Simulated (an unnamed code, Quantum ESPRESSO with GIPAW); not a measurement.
# 137Ba and 17O NMR of BaTiO3, calculated

The task is to compute the NMR parameters of BaTiO3 site by site.

**The experiment.** The 137Ba shift is 391 ppm against aqueous Ba2+, in “NMR spectroscopy of electroceramics – Applications to lead-free perovskite oxides” (Groszewicz, Open Ceramics 5, 100083, 2021), quoting earlier work.

Calculated with Quantum ESPRESSO with GIPAW 8.0dev (patched build); DFT, PBE, plane-wave PAW (pslibrary 1.0.0 recipes), scalar-relativistic, GIPAW; a patched development version of the program.

## (1) The structure

The structure is cubic, space group Pm-3m (No. 221). Conventional cell: a = 4.006 Å, b = 4.006 Å, c = 4.006 Å, α = 90.00°, β = 90.00°, γ = 90.00°. Nearest to Ba lie 12 O at 2.83 Å. Nearest to Ti lie 6 O at 2.00 Å. Nearest to O lie 2 Ti at 2.00 Å and 4 Ba at 2.83 Å. Farther neighbours and most contacts between anions are not listed.

The cell is an entry of the Crystallography Open Database.

## (2) Self-consistent run

GIPAW is a response on top of the ground state, so the wavefunctions come first. Their errors pass straight into the induced current, hence the tight threshold. No empty states are asked for: the response is solved without them. The mesh has a spacing of 0.23 Å⁻¹ at most. The PAW files were made with ld1.x from the pslibrary 1.0.0 recipes, with GIPAW reconstruction switched on.

Input file run_scf.py:

```python
from ase import Atoms
from ase.calculators.espresso import Espresso, EspressoProfile

atoms = Atoms(
    ['Ba', 'Ti', 'O', 'O', 'O'],
    cell=[
        [4.00600000, 0.00000000, 0.00000000],
        [0.00000000, 4.00600000, 0.00000000],
        [0.00000000, 0.00000000, 4.00600000],
    ],
    scaled_positions=[
        [0.50000000, 0.50000000, 0.50000000],
        [0.00000000, 0.00000000, 0.00000000],
        [0.00000000, 0.00000000, 0.50000000],
        [0.00000000, 0.50000000, 0.00000000],
        [0.50000000, 0.00000000, 0.00000000],
    ],
    pbc=True,
)
atoms.calc = Espresso(
    profile=EspressoProfile(command='mpirun -np 4 pw.x -nk 4', pseudo_dir='./'),
    pseudopotentials={
        'Ba': 'Ba.pbe-spn-kjpaw_psl.1.0.0-gipaw.UPF',
        'Ti': 'Ti.pbe-spn-kjpaw_psl.1.0.0-gipaw.UPF',
        'O': 'O.pbe-n-kjpaw_psl.1.0.0-gipaw.UPF',
    },
    input_data={
        'control': {'calculation': 'scf', 'prefix': 'x', 'outdir': './tmp/'},
        'system': {'ecutwfc': 60, 'ecutrho': 580, 'nbnd': 20},
        'electrons': {'conv_thr': 1.0e-10, 'mixing_beta': 0.7, 'electron_maxstep': 100},
    },
    kpts=(7, 7, 7),
    koffset=(0, 0, 0),
)
print('energy', atoms.get_potential_energy(), 'eV')
```

ASE writes espresso.pwi from it and starts pw.x, whose log goes to espresso.pwo.

Input file espresso.pwi:

```
&CONTROL
   calculation      = 'scf'
   outdir           = './tmp/'
   prefix           = 'x'
   pseudo_dir       = './'
/
&SYSTEM
   nbnd             = 20
   ecutwfc          = 60
   ecutrho          = 580
   ntyp             = 3
   nat              = 5
   ibrav            = 0
/
&ELECTRONS
   electron_maxstep = 100
   conv_thr         = 1e-10
   mixing_beta      = 0.7
/
&IONS
/
&CELL
/
&FCP
/
&RISM
/
ATOMIC_SPECIES
Ba 137.327 Ba.pbe-spn-kjpaw_psl.1.0.0-gipaw.UPF
Ti 47.867 Ti.pbe-spn-kjpaw_psl.1.0.0-gipaw.UPF
O 15.999 O.pbe-n-kjpaw_psl.1.0.0-gipaw.UPF

K_POINTS automatic
7 7 7  0 0 0

CELL_PARAMETERS angstrom
4.00600000000000 0.00000000000000 0.00000000000000
0.00000000000000 4.00600000000000 0.00000000000000
0.00000000000000 0.00000000000000 4.00600000000000

ATOMIC_POSITIONS angstrom
Ba 2.0030000000 2.0030000000 2.0030000000  
Ti 0.0000000000 0.0000000000 0.0000000000  
O 0.0000000000 0.0000000000 2.0030000000  
O 0.0000000000 2.0030000000 0.0000000000  
O 2.0030000000 0.0000000000 0.0000000000
```

Started as:

```bash
python run_scf.py
```

What it wrote:

```text
Warning: card &CELL ignored
Warning: card &FCP ignored
Warning: card &RISM ignored
[...]
as large as its charge; the limit is 4.5
     Functions over the limit replaced by smooth ones with the moment of the charge, as mend_augmentation asks: 4
     This moves results (see INPUT_PW). Waves and levels in the save fit builds from 8.0dev_s219 on
     using ibrav=0 with symmetry is DISCOURAGED, use correct ibrav instead

     bravais-lattice index     =            0
     lattice parameter (alat)  =       7.5702  a.u.
     unit-cell volume          =     433.8398 (a.u.)^3
     number of atoms/cell      =            5
     number of atomic types    =            3
     number of electrons       =        40.00
     number of Kohn-Sham states=           20
     kinetic-energy cutoff     =      60.0000  Ry
     charge density cutoff     =     580.0000  Ry
     scf convergence threshold =      1.0E-10
     mixing beta               =       0.7000
     number of iterations used =            8  plain     mixing
     Exchange-correlation= SLA-PW-PBX-PBC
                           (   1   4   3   4   0   0   0)
[...]
Ba               10.00   137.32700     Ba( 1.00)
     Ti               12.00    47.86700     Ti( 1.00)
     O                 6.00    15.99900     O ( 1.00)

     48 Sym. Ops., with inversion, found
[...]
number of k points=    20
[...]
Dense  grid:   101943 G-vectors     FFT dimensions: (  60,  60,  60)

     Smooth grid:    27201 G-vectors     FFT dimensions: (  40,  40,  40)

     Check: negative core charge=   -0.000002

     Initial potential from superposition of free atoms

     starting charge      39.9815, renormalised to      40.0000
     Starting wfcs are   27 randomized atomic wfcs

     Self-consistent Calculation

     iteration #  1     ecut=    60.00 Ry     beta= 0.70
     Davidson diagonalization with overlap
     ethr =  1.00E-02,  avg # of iterations =  1.0

     total energy              =    -743.96842248 Ry
     estimated scf accuracy    <       2.43069406 Ry

     iteration #  2     ecut=    60.00 Ry     beta= 0.70
     Davidson diagonalization with overlap
     c_bands: 1 eigenvalues not converged on the other pools
     ethr =  6.08E-03,  avg # of iterations = 13.8

     total energy              =    -741.96878783 Ry
     estimated scf accuracy    <      25.07020343 Ry

     iteration #  3     ecut=    60.00 Ry     beta= 0.70
     Davidson diagonalization with overlap
     ethr =  6.08E-03,  avg # of iterations = 10.2

     total energy              =    -745.25333256 Ry
     estimated scf accuracy    <       0.59191912 Ry

[...]
c_bands:  1 eigenvalues not converged
     c_bands:  2 eigenvalues not converged
     c_bands:  4 eigenvalues not converged
     c_bands: 5 eigenvalues not converged on the other pools
[...]
total energy              =    -745.56304150 Ry
[...]
iteration # 37     ecut=    60.00 Ry     beta= 0.70
     Davidson diagonalization with overlap
     ethr =  6.06E-13,  avg # of iterations = 11.9

     total energy              =    -745.56304150 Ry
     estimated scf accuracy    <          1.2E-09 Ry

     iteration # 38     ecut=    60.00 Ry     beta= 0.70
     Davidson diagonalization with overlap
     ethr =  6.06E-13,  avg # of iterations =  8.1

     End of self-consistent calculation
     [one-electron energies left out]

!    total energy              =    -745.56304150 Ry
     total all-electron energy =    -18431.119593 Ry
     estimated scf accuracy    <          1.5E-11 Ry

     The total energy is the sum of the following terms:
     one-electron contribution =     -67.99089286 Ry
     hartree contribution      =      60.04352302 Ry
     xc contribution           =     -61.40807435 Ry
     ewald contribution        =    -207.14903517 Ry
     one-center paw contrib.   =    -469.05856215 Ry

     convergence has been achieved in  38 iterations
[...]
JOB DONE.
```

It took 36 s on 4 MPI ranks of AMD EPYC 9R45, shared host; peak memory 0.81 GiB; 2.4 min of CPU time.

It converged in 38 cycles to an estimated accuracy of 1e-11 Ry, on 20 irreducible k-points.

## (3) Shieldings

The job finds the current that a weak uniform field induces (applied as a long wave, q_gipaw) and the field that this current makes at each nucleus. On atoms with p or d valence electrons much of the paramagnetic part arises close to the nucleus, where the PAW partial waves rebuild the true states. pawproj makes the reconstruction use the PAW data sets' own projectors.

Input file nmr.in:

```
&inputgipaw
  job = 'nmr'
  prefix = 'x'
  tmp_dir = './tmp/'
  restart_mode = 'from_scratch'
  verbosity = 'low'
  q_gipaw = 0.01
  spline_ps = .true.
  conv_threshold = 1.0d-14
  use_nmr_macroscopic_shape = .false.
  pawproj(1) = .true.
  pawproj(2) = .true.
  pawproj(3) = .true.
/
```

Started as:

```bash
mpirun -np 4 gipaw.x -in nmr.in > nmr.out
```

What it wrote:

```text
[banner, memory and clock lines left out]
[a note of our patched build left out]

     Parallelizing q-star over 1 images

     IMPORTANT: XC functional enforced from input :
     Exchange-correlation= PBE
                           (   1   4   3   4   0   0   0)
     Any further DFT definition will be discarded
     Please, verify this is what you really want

     In Ba.pbe-spn-kjpaw_psl.1.0.0-gipaw.UPF the largest augmentation function (projectors 4 and 5, L = 2) is 15.9 times
     as large as its charge; the limit is 4.5
     Functions over the limit replaced by smooth ones with the moment of the charge, as in the saved run: 4

     Check: negative core charge=   -0.000002
[...]
projs nearly linearly dependent: l=0  n1,n2= 1, 2  s=  0.99046270
[...]
alpha_pv=    113.0703 eV

     spline_ps is .false., expect some extrapolation errors

     q-space interpolation up to    72.00 Rydberg

     GIPAW job: nmr
     NMR macroscopic correction: no
[...]
Computing the magnetic susceptibility     isolve=0    ethr=  0.1000E-13
     Starting from scratch
     k-point #    1 of    20      pool #  1    cpu time:       1.7
[...]
End of magnetic susceptibility calculation

     f-sum rule (1st term):
           -40.6804          0.0000          0.0000
             0.0000        -40.6804          0.0000
             0.0000          0.0000        -40.6804

     f-sum rule (2nd term):
            -1.0367          0.0000          0.0000
             0.0000         -1.0367          0.0000
             0.0000          0.0000         -1.0367

     f-sum rule (should be   -41.7081):
           -41.7171          0.0000          0.0000
             0.0000        -41.7171          0.0000
             0.0000          0.0000        -41.7171

[... susceptibilities left out ...]
     Contributions to the NMR chemical shifts: -------------------------------

     Macroscopic shape contribution in ppm:                    0.00
             0.0000          0.0000          0.0000
             0.0000          0.0000          0.0000
             0.0000          0.0000          0.0000

     Core contribution in ppm:

     Atom  1  Ba  pos: (  0.500000  0.500000  0.500000)  core sigma:        6129.78
     Atom  2  Ti  pos: (  0.000000  0.000000  0.000000)  core sigma:        1409.38
     Atom  3  O   pos: (  0.000000  0.000000  0.500000)  core sigma:         271.07
     Atom  4  O   pos: (  0.000000  0.500000  0.000000)  core sigma:         271.07
     Atom  5  O   pos: (  0.500000  0.000000  0.000000)  core sigma:         271.07

     Bare contribution in ppm:

     Atom  1  Ba  pos: (  0.500000  0.500000  0.500000)  bare sigma:          98.14
[...]
Atom  2  Ti  pos: (  0.000000  0.000000  0.000000)  bare sigma:        -285.34
[...]
Atom  3  O   pos: (  0.000000  0.000000  0.500000)  bare sigma:        -110.67
[...]
Atom  4  O   pos: (  0.000000  0.500000  0.000000)  bare sigma:        -110.67
[...]
Atom  5  O   pos: (  0.500000  0.000000  0.000000)  bare sigma:        -110.67
[...]
Diamagnetic contribution in ppm:

     Atom  1  Ba  pos: (  0.500000  0.500000  0.500000)  dia sigma:         -38.78
[...]
Atom  2  Ti  pos: (  0.000000  0.000000  0.000000)  dia sigma:          13.35
[...]
Atom  3  O   pos: (  0.000000  0.000000  0.500000)  dia sigma:          17.21
[...]
Atom  4  O   pos: (  0.000000  0.500000  0.000000)  dia sigma:          17.21
[...]
Atom  5  O   pos: (  0.500000  0.000000  0.000000)  dia sigma:          17.21
[...]
Paramagnetic contribution in ppm:

     Atom  1  Ba  pos: (  0.500000  0.500000  0.500000)  para sigma:       -3760.06
[...]
Atom  2  Ti  pos: (  0.000000  0.000000  0.000000)  para sigma:        -733.31
[...]
Atom  3  O   pos: (  0.000000  0.000000  0.500000)  para sigma:        -284.34
[...]
Atom  4  O   pos: (  0.000000  0.500000  0.000000)  para sigma:        -284.34
[...]
Atom  5  O   pos: (  0.500000  0.000000  0.000000)  para sigma:        -284.34
[...]
Paramagnetic US occ-occ contribution in ppm:

     Atom  1  Ba  pos: (  0.500000  0.500000  0.500000)  para_oo sigma:          -5.10
[...]
Atom  2  Ti  pos: (  0.000000  0.000000  0.000000)  para_oo sigma:          -6.37
[...]
Atom  3  O   pos: (  0.000000  0.000000  0.500000)  para_oo sigma:           2.63
[...]
Atom  4  O   pos: (  0.000000  0.500000  0.000000)  para_oo sigma:           2.63
[...]
Atom  5  O   pos: (  0.500000  0.000000  0.000000)  para_oo sigma:           2.63
[...]
Paramagnetic US L_R Q_R contribution in ppm:

     Atom  1  Ba  pos: (  0.500000  0.500000  0.500000)  para_lq sigma:        2410.71
[...]
Atom  2  Ti  pos: (  0.000000  0.000000  0.000000)  para_lq sigma:        -798.43
[...]
Atom  3  O   pos: (  0.000000  0.000000  0.500000)  para_lq sigma:        -251.13
[...]
Atom  4  O   pos: (  0.000000  0.500000  0.000000)  para_lq sigma:        -251.13
[...]
Atom  5  O   pos: (  0.500000  0.000000  0.000000)  para_lq sigma:        -251.13
[...]
Total NMR chemical shifts in ppm: ---------------------------------------
     (adopting the Simpson convention for anisotropy and asymmetry)-----------

     Atom  1  Ba  pos: (  0.500000  0.500000  0.500000)  Total sigma:        4834.68
          4834.6848          0.0000         -0.0000
            -0.0000       4834.6848         -0.0000
             0.0000         -0.0000       4834.6848

     Ba      1    anisotropy:      0.00    eta:    0.0000
[...]
Atom  2  Ti  pos: (  0.000000  0.000000  0.000000)  Total sigma:        -400.73
          -400.7294          0.0000          0.0000
            -0.0000       -400.7294          0.0000
             0.0000          0.0000       -400.7294

     Ti      2    anisotropy:      0.00    eta:    0.0000
[...]
Atom  3  O   pos: (  0.000000  0.000000  0.500000)  Total sigma:        -355.22
          -517.1724         -0.0000         -0.0000
            -0.0000       -517.1724          0.0000
            -0.0000         -0.0000        -31.3140

     O       3    anisotropy:    485.86    eta:    0.0000
[...]
Atom  4  O   pos: (  0.000000  0.500000  0.000000)  Total sigma:        -355.22
[... its tensor is left out ...]
     Atom  5  O   pos: (  0.500000  0.000000  0.000000)  Total sigma:        -355.22
[... its tensor is left out ...]
```

Run time: 2.5 min. Hardware: 4 MPI ranks; peak memory 0.58 GiB; 9.9 min of CPU time.

The f-sum rule is met to 0.0090 of 41.7 (0.02 %). Converged shieldings require that this miss be small, but a small miss does not prove them. This build smooths some augmentation functions of the files as it reads them, which, it says, moves results; by how much was not measured here.

From the symmetric part of each tensor, with principal values σ11 ≤ σ22 ≤ σ33: σ_iso is their mean, the span is σ33 − σ11 and the skew 3(σ_iso − σ22)/span. (gipaw.x prints an anisotropy in another convention.)

```
site  atom no.  atoms in cell  σ_iso (ppm)  span (ppm)  skew
  Ba         1              1         4835           0     -
  Ti         2              1         -401           0     -
   O         3              3       -355.2       485.9  1.00
```

The macroscopic shape term is switched off. For a spherical sample the valence susceptibility of this run would add about 4 ppm to every site, a rough estimate, since the susceptibility converges slowly and lacks part of the PAW terms. Differences within the crystal don't depend on it, but shieldings of different compounds can't be compared to better than a few ppm without it.

Ba and Ti sit on cubic site symmetry, where the tensor must be isotropic. An axis of order three or more runs through O, so two principal values coincide and the skew is ±1. In this run the largest span is that of O (site symmetry 4/mmm), with principal values -517.2, -517.2 and -31.3 ppm.

How the isotropic values are made up (ppm). The core part is that of the free atom's core; bare is the current of the smooth valence states; the last two are what the PAW spheres add to the diamagnetic and the paramagnetic current:

| site | core | bare | reconstruction, dia | reconstruction, para |
| --- | --- | --- | --- | --- |
| Ba | 6129.8 | 98.1 | -38.8 | -1354.5 |
| Ti | 1409.4 | -285.3 | 13.4 | -1538.1 |
| O | 271.1 | -110.7 | 17.2 | -532.8 |

[end of part 1 of 2]

[Banner, clock, file and message-heading lines were taken out of the pw.x and gipaw.x logs.]

[Logs are printed without paths, hosts, clocks, repeated set-up lines and the standing remarks that a program may print on its own settings, such as how far it seeks lower states.]

[Hosts, paths, dates, database ids (printed as entryN), source tags and the programs' standing remarks are cut or masked in the printed files.]

[Where no reference line passes its bar on scatter, no shift is given, so a measured shift of this compound may stand uncompared.]
